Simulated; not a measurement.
# Where Ga_C puts its levels in the gap of C (Fd-3m)

Wanted: the transition levels of a substitutional impurity in C (Fd-3m), from a cell of 128 host atoms with 1 C taken out and 1 Ga put in.

Program: an electronic-structure code. Level of theory: place-levels on PBEsol runs: charge-transition levels and formation energies with image-charge correction and potential alignment at the atomic sites; PAW set soft_1. Results are calculated unless marked as measured.

**What experiment says.**

For C, diamond (bulk crystal), “Fermi level pinning by defects can explain the large reported carbon 1s binding energy variations in diamond” (2019, arxiv:1902.02958) quotes earlier work: band gap (band gap, experimental literature value) 5.5 eV [literature value quoted in passing in the introduction; temperature not stated].

**1. The starting structure**

The cell holds 128 atoms: 127 C and 1 Ga. Cell: a = 10.052 Å, b = 10.052 Å, c = 10.052 Å, α = 60.0°, β = 60.0°, γ = 60.0°. It derives from C (space group Fd-3m). Nearest the centre at fractional (0.500, 0.500, 0.500): Ga85 at 0.00 Å, C86 at 1.54 Å, C54 at 1.54 Å, C78 at 1.54 Å, C84 at 1.54 Å, C53 at 2.51 Å, C55 at 2.51 Å, C83 at 2.51 Å.

The host's dielectric constants go in as inputs: 5.87 for the electrons alone, 5.87 with the ions, from a response run on this crystal (DFPT, PBEsol) at that run's own cell.

The cell's shortest repeat is 10.1 Å.

**2. Charge states**

A transition level is the Fermi level at which two charge states cost the same, so each charge needs its own total energy, at its own relaxed structure.

Each atom starts 0.05 Å or so off its site in a random direction: a symmetric start keeps its symmetry, and would miss off-centre moves and Jahn–Teller distortions. Forces are taken at one point at (¼, ¼, ¼). The cell holds 2 electrons more than the neutral one, with a uniform background that keeps it neutral on the whole. The electron count is odd, so at least one spin is unpaired; this run locks the moment at 1 μB.

The sampling was tested on the host first: at the k-points planned (1x1x1 shifted 0.25 0.25 0.25) its energy lies 0.034 eV an atom from the dense-mesh value, so the final energies take a denser sampling.

One of the inputs; charge, spin and start change from state to state.

Input file qm2_M1.relax/input.yaml:

```yaml
crystal:
  lattice:
    - [0.0, 7.10752372, 7.10752372]
    - [7.10752372, 0.0, 7.10752372]
    - [7.10752372, 7.10752372, 0.0]
  atoms:
    - { symbol: C, position: [0.0, 0.0, 0.0] }
    - { symbol: C, position: [0.0625, 0.0625, 0.0625] }
[... 50 atom lines left out ...]
    - { symbol: C, position: [0.25, 0.5, 0.5] }
    - { symbol: C, position: [0.3125, 0.5625, 0.5625] }
    - { symbol: C, position: [0.25, 0.5, 0.75] }
    - { symbol: C, position: [0.3125, 0.5625, 0.8125] }
[... 4 atom lines left out ...]
    - { symbol: C, position: [0.25, 0.75, 0.5] }
[... 15 atom lines left out ...]
    - { symbol: C, position: [0.5, 0.25, 0.5] }
    - { symbol: C, position: [0.5625, 0.3125, 0.5625] }
    - { symbol: C, position: [0.5, 0.25, 0.75] }
    - { symbol: C, position: [0.5625, 0.3125, 0.8125] }
[... 2 atom lines left out ...]
    - { symbol: C, position: [0.5, 0.5, 0.25] }
    - { symbol: C, position: [0.5625, 0.5625, 0.3125] }
    - { symbol: Ga, position: [0.5, 0.5, 0.5] }
    - { symbol: C, position: [0.5625, 0.5625, 0.5625] }
    - { symbol: C, position: [0.5, 0.5, 0.75] }
[... 3 atom lines left out ...]
    - { symbol: C, position: [0.5, 0.75, 0.25] }
    - { symbol: C, position: [0.5625, 0.8125, 0.3125] }
    - { symbol: C, position: [0.5, 0.75, 0.5] }
[... 15 atom lines left out ...]
    - { symbol: C, position: [0.75, 0.25, 0.5] }
[... 5 atom lines left out ...]
    - { symbol: C, position: [0.75, 0.5, 0.25] }
[... 1 atom line left out ...]
    - { symbol: C, position: [0.75, 0.5, 0.5] }
[... 10 atom lines left out ...]
    - { symbol: C, position: [0.8125, 0.8125, 0.8125] }
  host:
    repeats: [4, 4, 4]
    atoms:
      - { symbol: C, position: [0.0, 0.0, 0.0] }
      - { symbol: C, position: [0.25, 0.25, 0.25] }
total_charge: -2
basis:
  ecutwfc: 420
  xc_grid: 2
hamiltonian:
  xc: pbesol
  pseudopotentials: { kind: paw, paw: { folder: soft_1 }, xc_functional: pbe }
kpoints:
  mp_grid: { grid: [1, 1, 1], shift: [0.25, 0.25, 0.25] }
magnetization:
  spin_polarized: true
  initial_magnetization: 1
  spin_locking: { lock_magnetization: hard }
scf:
  occupations: { method: fixed }
  max_iter: 80
output:
  forces: true
  charged_corrections:
    epsilon: 5.87
    static_epsilon: 5.87
    defect_position: [0.5, 0.5, 0.5]
relax:
  f_tol: 0.02
  max_steps: 80
  random_displacement: { amplitude: 0.05, seed: 3441 }
checkpoint:
  write: "../qm2_M1.relax.run"
  compress: false
  write_wavefunctions: true
  write_every: 100000
```

The run is started by

```
> dft run input.yaml --threads 4 --pin off --max-ram 7536MiB --backend cpu --events-out ev --progress --plain --runs-dir out
```

The relaxed structure is kept and the sampling changed to a 2×2×2 shifted mesh.

The run of this state that the levels use, under PBEsol:

Input file qm2_M1.point/input.yaml:

```yaml
crystal:
  checkpoint: "../qm2_M1.relax.run"
  host: checkpoint
total_charge: -2
basis:
  ecutwfc: 420
  xc_grid: 2
hamiltonian:
  xc: pbesol
  pseudopotentials: { kind: paw, paw: { folder: soft_1 }, xc_functional: pbe }
kpoints:
  mp_grid: { grid: [2, 2, 2], shift: [0.5, 0.5, 0.5] }
magnetization:
  spin_polarized: true
  initial_magnetization: 1
  spin_locking: { lock_magnetization: hard }
scf:
  occupations: { method: fermi_dirac, width: 0.01 }
  max_iter: 80
output:
  forces: true
  eigenvalues: true
  charged_corrections:
    epsilon: 5.87
    static_epsilon: 5.87
    defect_position: [0.5, 0.5, 0.5]
  eigenstates: { localisation: true }
  populations: true
  efg: {}
checkpoint:
  read: "../qm2_M1.relax.run"
  write: "../qm2_M1.point.run"
  compress: false
  write_wavefunctions: false
  write_every: 100000
```

Relaxations under PBEsol at one point at (¼, ¼, ¼); times on 4 threads of Arm Neoverse V1, shared host:

| charge | moment (μB) | occupations | outcome | steps | largest displacement against the far atoms (Å) | time |
| --- | --- | --- | --- | --- | --- | --- |
| −2 | 1 | fixed | converged | 7 | 0.24 | 4 min |
| −1 | 0 | fixed | converged | 6 | 0.24 | 98 s |
| 0 | 1 | fixed | converged | 12 | 0.26 | 7.5 min |
| +1 | 0 | fixed | not converged | - | - | 80 s |
| +1 | 0 | fermi-dirac | converged | 13 | 0.27 | 4.4 min |
| +1 | 2 | fixed | converged | 8 | 0.26 | 4.3 min |

Single points under PBEsol at a 2×2×2 shifted mesh; times on 4 threads of Arm Neoverse V1, shared host:

| charge | moment (μB) | occupations | outcome | time |
| --- | --- | --- | --- | --- |
| −2 | 1 | fermi-dirac | converged | 5.4 min |
| −1 | 0 | fermi-dirac | converged | 2.5 min |
| 0 | 1 | fermi-dirac | converged | 5.2 min |
| +1 | 0 | fermi-dirac | converged | 2.6 min |
| +1 | 2 | fermi-dirac | converged | 5.1 min |

Distances (Å) from Ga85 to the nearest atoms after relaxation with PBEsol:

| charge | moment (μB) | 1. | 2. | 3. | 4. | 5. | 6. |
| --- | --- | --- | --- | --- | --- | --- | --- |
| −2 | 1 | C 1.78 | C 1.78 | C 1.78 | C 1.78 | C 2.56 | C 2.56 |
| −1 | 0 | C 1.78 | C 1.78 | C 1.78 | C 1.78 | C 2.56 | C 2.56 |
| 0 | 1 | C 1.77 | C 1.78 | C 1.78 | C 1.82 | C 2.53 | C 2.53 |
| +1 | 0 | C 1.76 | C 1.78 | C 1.78 | C 1.85 | C 2.51 | C 2.51 |
| +1 | 2 | C 1.76 | C 1.81 | C 1.81 | C 1.81 | C 2.55 | C 2.55 |

**3. Placing the levels, PBEsol**

A charged cell interacts with its images and the background, and its potential has another zero than the host's. place-levels removes the first by a point-charge model, screened by the static dielectric constant since the ions have relaxed around the charge, and the second by comparing potentials at atoms far from the defect.

The host is a run of the defect-free crystal in the same cutoffs, grids and k-points, so that basis and sampling errors cancel in part in the differences. The host is run in a cell of 2 atoms on a matching mesh. Its band edges are searched through the zone by a band path, so the gap is smaller than, or equal to, that on the mesh. Chemical potentials are energies per atom of C (diamond) and Ga (alpha-Ga (Cmce)), run with the same functional and cutoff. Carbon is taken as diamond, which semilocal functionals can put about 0.1 eV an atom over graphite.

Input file levels.point.yaml:

```yaml
host:
  run: host.point.run
states: [qm2_M1.point.run, qm1.point.run, q0_M1.point.run, qp1.point.run, qp1_M2.point.run]
geometry_from:
  qm2_M1.point.run: qm2_M1.relax.run
  qm1.point.run: qm1.relax.run
  q0_M1.point.run: q0_M1.relax.run
  qp1.point.run: qp1.relax_smeared.run
  qp1_M2.point.run: qp1_M2.relax.run
  host.point.run: host.relax.run
chemical_potentials:
  C:
    energy: -246.668769
    dataset: "<sha256 of the dataset>"
  Ga:
    energy: -3743.205341
    dataset: <sha256 of the dataset>
epsilon: 5.87
static_epsilon: 5.87
vertical:
  - { from: qm2_M1.point.run, to: qm2_M1.point_neutral.run }
  - { from: qm1.point.run, to: qm1.point_neutral.run }
  - { from: qp1.point.run, to: qp1.point_neutral.run }
  - { from: qp1_M2.point.run, to: qp1_M2.point_neutral.run }
```

The run is started by

```
> dft place-levels levels.point.yaml -- --threads 4 --pin off --max-ram 7536MiB
```

Numbers of over 12 decimals in the logs are rounded to 6 here.

Log:

```text
[... repeated set-up lines and file paths are left out, and long positions are rounded to six places ...]
(+1/0) 0.043 eV beneath the valence edge (-0.126 eV without the band-filling correction), in the valence band
(0/-1) 0.805 eV above the valence edge, 3.215 eV under the conduction edge
(-1/-2) 4.045 eV above the valence edge (+5.185 eV without the band-filling correction), in the conduction band
formation energy of charge +1: +8.719 eV with the Fermi level at the valence edge
formation energy of charge 0: +8.676 eV with the Fermi level at the valence edge
formation energy of charge -1: +9.480 eV with the Fermi level at the valence edge
formation energy of charge -2: +13.525 eV with the Fermi level at the valence edge
vertical -2 to 0: no energy, since no alignment is typed
  the change from vertical[0].from (qm2_M1.point.run) to vertical[0].to (qm2_M1.point_neutral.run): by its potential at epsilon 5.87 it stands at 0.531 0.527 0.530, with an rms radius of about 3.9 Å (2.2 2.2 2.2 Å across the planes of the cell's vectors); [...]
vertical -1 to 0: no energy, since no alignment is typed
  the change from vertical[1].from (qm1.point.run) to vertical[1].to (qm1.point_neutral.run): by its potential at epsilon 5.87 it stands at 0.527 0.526 0.527, with an rms radius of about 2.6 Å (1.5 1.5 1.5 Å across the planes of the cell's vectors); [...]
vertical +1 to 0: no energy, since no alignment is typed
  the change from vertical[2].from (qp1.point.run) to vertical[2].to (qp1.point_neutral.run): by its potential at epsilon 5.87 it stands at 0.548 0.493 0.549, with an rms radius of about 3.5 Å (1.8 2.3 1.8 Å across the planes of the cell's vectors); [...]
vertical +1 to 0: no energy, since no alignment is typed
  the change from vertical[3].from (qp1_M2.point.run) to vertical[3].to (qp1_M2.point_neutral.run): by its potential at epsilon 5.87 it stands at 0.549 0.548 0.549, with an rms radius of about 2.6 Å (1.5 1.5 1.5 Å across the planes of the cell's vectors); [...]
  edges by pbesol, gap 4.020 eV; the host is sampled to repeats of 20.10 Å
  the defect's cells are sampled to repeats of 20.10 Å, like sampling
  charge +1: -35074.8708 eV with its correction of +0.442 eV, at epsilon 5.87, aligned at sites: +0.0459 eV, mean over 41 atomic sites at or beyond 5.03 Å from the defect at [0.5000, 0.5000, 0.5000], with -0.000001 for the charge's moments and without [...]
  charge 0: +0.000 eV for its dipole among its images, +0.000 omitted
  charge -1: -35047.1244 eV with its correction of +0.193 eV, at epsilon 5.87, aligned at sites: +0.2025 eV, mean over 41 atomic sites at or beyond 5.03 Å from the defect at [0.5000, 0.5000, 0.5000], with +0.000000 for the charge's moments and without [...]
  charge -2: -35028.4057 eV with its correction of +0.877 eV, at epsilon 5.87, aligned at sites: +0.3529 eV, mean over 41 atomic sites at or beyond 5.03 Å from the defect at [0.5000, 0.5000, 0.5000], with +0.000000 for the charge's moments and without [...]
  states[0] (qm2_M1.point.run): levels filled in part (TS 0.007 eV): its energy is of no whole electron's
  charge +1: states[4] (qp1_M2.point.run) stands 0.050 eV higher, with a moment of 2.00 μB against 0.00
  of states[3] (qp1.point.run): it parts from the run at its places by a charge that spreads by about 2.3 Å along one vector (1.4 Å or more is wide), by its potential at epsilon 5.87, taken for that of held ions (one typed too small widens it), where the cell [...]
  of states[1] (qm1.point.run): it parts from the run at its places by a charge that spreads by about 1.5 Å along one vector (1.4 Å or more is wide), by its potential at epsilon 5.87, taken for that of held ions (one typed too small widens it), where the cell [...]
  of states[0] (qm2_M1.point.run): it parts from the run at its places by a charge that spreads by about 2.2 Å along one vector (1.4 Å or more is wide), by its potential at epsilon 5.87, taken for that of held ions (one typed too small widens it), where the [...]
  of states[4] (qp1_M2.point.run): it parts from the run at its places by a charge that spreads by about 1.5 Å along one vector (1.4 Å or more is wide), by its potential at epsilon 5.87, taken for that of held ions (one typed too small widens it), where the [...]
  vertical[0].from (qm2_M1.point.run): levels filled in part (TS 0.007 eV): its energy is of no whole electron's
  of vertical[0].from (qm2_M1.point.run): its moments are held at its close (magnetization.spin_locking), by a field of 0.004 eV a Bohr magneton, and its energy and levels are of the state that this holds: a run that lets them go can end lower; [...]
  vertical[0].to (qm2_M1.point_neutral.run): levels filled in part (TS 0.009 eV): its energy is of no whole electron's
  of vertical[0].to (qm2_M1.point_neutral.run): its moments are held at its close (magnetization.spin_locking), by a field of 0.019 eV a Bohr magneton, and its energy and levels are of the state that this holds: a run that lets them go can end lower
  of vertical[1].from (qm1.point.run): it parts from the run at its places by a charge that spreads by about 1.5 Å along one vector (1.4 Å or more is wide), by its potential at epsilon 5.87, taken for that of held ions (one typed too small widens it), where [...]
  vertical[1].to (qm1.point_neutral.run): levels filled in part (TS 0.010 eV): its energy is of no whole electron's
  of vertical[1].to (qm1.point_neutral.run): its moments are held at its close (magnetization.spin_locking), by a field of 0.017 eV a Bohr magneton, and its energy and levels are of the state that this holds: a run that lets them go can end lower
  of vertical[2].from (qp1.point.run): it parts from the run at its places by a charge that spreads by about 2.3 Å along one vector (1.4 Å or more is wide), by its potential at epsilon 5.87, taken for that of held ions (one typed too small widens it), where [...]
  of vertical[2].to (qp1.point_neutral.run): its moments are held at its close (magnetization.spin_locking), by a field of 0.079 eV a Bohr magneton, and its energy and levels are of the state that this holds: a run that lets them go can end lower
  of vertical[3].from (qp1_M2.point.run): its moments are held at its close (magnetization.spin_locking), by a field of 0.112 eV a Bohr magneton, and its energy and levels are of the state that this holds: a run that lets them go can end lower; [...]
  vertical[3].to (qp1_M2.point_neutral.run): levels filled in part (TS 0.005 eV): its energy is of no whole electron's
```

The job ended after 0.94 s (4 threads of Arm Neoverse V1, shared host).

Levels between the charges placed, in eV above the valence top:

|  | gap (eV) | (+1/0) | (0/−1) | (−1/−2) |
| --- | --- | --- | --- | --- |
| PBEsol | 4.02 | -0.04 | 0.80 | 4.04 |

Corrections by state:

| charge | moment (μB) | image terms and alignment (eV) | band filling (eV) | ε used | over the lowest of its charge, as the program ranks them, band filling apart (eV) |
| --- | --- | --- | --- | --- | --- |
| +1 | 0.0 | 0.442 | -0.083 | 5.87 | 0.000 |
| 0 | 1.0 | 0.000 | - | - | 0.000 |
| −1 | 0.0 | 0.193 | - | 5.87 | 0.000 |
| −2 | 1.0 | 0.877 | -1.140 | 5.87 | 0.000 |
| +1 | 2.0 | 0.463 | - | 5.87 | 0.050 |

The charged structures listed were also run neutral, and place-levels reads from each pair, by the potential or the spins, how wide the charge is by which they differ; that can be the carrier of either run.

| charge | rms radius (Å) | spread where it is widest against the cell (Å) | wide from (Å) | reading |
| --- | --- | --- | --- | --- |
| +1 | 3.5 | 2.29 | 1.42 | wide |
| −1 | 2.6 | 1.52 | 1.42 | wide |
| −2 | 3.9 | 2.24 | 1.42 | wide |

The neutral runs of these pairs need not share the spin of the lowest neutral state, and very wide values only mean spread over the cell.

From the program's caveats on the states, each cut to its opening words:

- charge +1: it parts from the run at its places by a charge that spreads by about 2.3 Å along one vector (1.4 Å or more is wide), by its potential at epsilon 5.87, taken [...]
- charge +1: a band-filling correction moves a carrier to the host's band edge, which changes its energy by -0.083 eV
- charge +1: its alignment with the host at atomic sites is doubtful: the mean over the far sites moves by +0.0509 eV from their farther parts to their nearer, more than [...]
- charge −1, +1 (2 μB): it parts from the run at its places by a charge that spreads by about 1.5 Å along one vector (1.4 Å or more is wide), by its potential at epsilon 5.87, taken [...]
- charge −2 (1 μB): it parts from the run at its places by a charge that spreads by about 2.2 Å along one vector (1.4 Å or more is wide), by its potential at epsilon 5.87, taken [...]
- charge −2 (1 μB): a band-filling correction moves a carrier to the host's band edge, which changes its energy by -1.140 eV
- charge −2 (1 μB): its moments are held at its close (magnetization.spin_locking), by a field of 0.004 eV a Bohr magneton, and its energy and levels are of the state that this [...]
- charge +1 (2 μB): its moments are held at its close (magnetization.spin_locking), by a field of 0.112 eV a Bohr magneton, and its energy and levels are of the state that this [...]

Chemical potentials of the elements' reference phases, run alike. Formation energies (elemental references), with the Fermi level at the valence top and at the conduction bottom (gap 4.02 eV):

| charge | at valence top (eV) | at conduction bottom (eV) | correction included (eV) |
| --- | --- | --- | --- |
| +1 | 8.72 | 12.74 | 0.36 |
| 0 | 8.68 | 8.68 | 0.00 |
| −1 | 9.48 | 5.46 | 0.19 |
| −2 | 13.53 | 5.49 | -0.26 |

Fermi level (eV), lowest formation energy (eV) and a bar from the least value:
```
     0.00       8.68 ##############################
     0.37       8.68 ##############################
     0.73       8.68 ##############################
     1.10       8.39 ###########################
     1.46       8.02 ########################
     1.83       7.65 ####################
     2.19       7.29 #################
     2.56       6.92 ##############
     2.92       6.56 ##########
     3.29       6.19 #######
     3.65       5.83 ###
     4.02       5.46
```

**4. Summary of results**

| Item | Value |
| --- | --- |
| gap of the host | 4.02 eV (PBEsol) |
| level (plus 1/0) | 0.04 eV below the valence top (-0.13 eV above the valence top without the band-filling term) |
| level (0/minus 1) | 0.80 eV above the valence top |
| level (minus 1/minus 2) | 4.04 eV above the valence top, past the conduction bottom (5.18 eV above the valence top without the band-filling term) |
| lowest of the charges placed, just above the valence top (0.02 eV) | 0 |
| lowest of the charges placed, just below the conduction bottom (0.02 eV) | −1 |
| lowest formation energy at mid-gap of the charges run, elemental references | 7.47 eV |

In words: Of the charges placed (−2, −1, 0 and +1), the lowest changes at 0.80 eV (0/−1) above the valence top, in a gap of 4.02 eV. States placed: +1 at 0 μB and 2 μB; 0 at 1 μB; −1 at 0 μB; −2 at 1 μB. Other spin states or structures, where not listed, weren't placed. The program finds carriers beyond a band edge of the host and adds a band-filling term at charge −2 (-1.14 eV) and +1 (-0.08 eV); steps to such a charge show no bound level, and a defect level inside a band would be read the same way. Ga is taken at its element; compounds, which aren't counted here, bound the chemical potentials and would shift these formation energies. The program doubts the alignment of potentials for at least one state, a sign that the cell is small. Limits: PBEsol makes the gap too small and tends to spread out bound carriers; force components of up to 0.82 eV/Å remain in a run at the final settings.

Computed beside measured:

```
                             quantity  measured           PBEsol
band gap (least gap of the host) (eV)       5.5  4.02 (-1.48 eV)
```

Measured values from arxiv:1902.02958 (2019).

**Verdict.** The band gap is off by -1.48 eV: a clear miss. Local and semilocal functionals usually give gaps below the measured ones. Zero-point and thermal motion shift the measured gap.

[Logs are printed without paths, hosts, clocks, repeated set-up lines and the standing remarks that a program may print on its own settings, such as how far it seeks lower states.]

[Hosts, paths, dates, database ids (printed as entryN), source tags and the programs' standing remarks are cut or masked in the printed files.]

[Where a table of states has a column of steps, it counts the stored structures, which are thinned; the runs took as many ionic steps or more.]

[A defect's name tells the site on which it was built; relaxed atoms can leave that site.]

[For some hosts the program warned that the k-mesh of the response run may be too coarse for force constants and the static dielectric constant; such warnings are not shown here.]
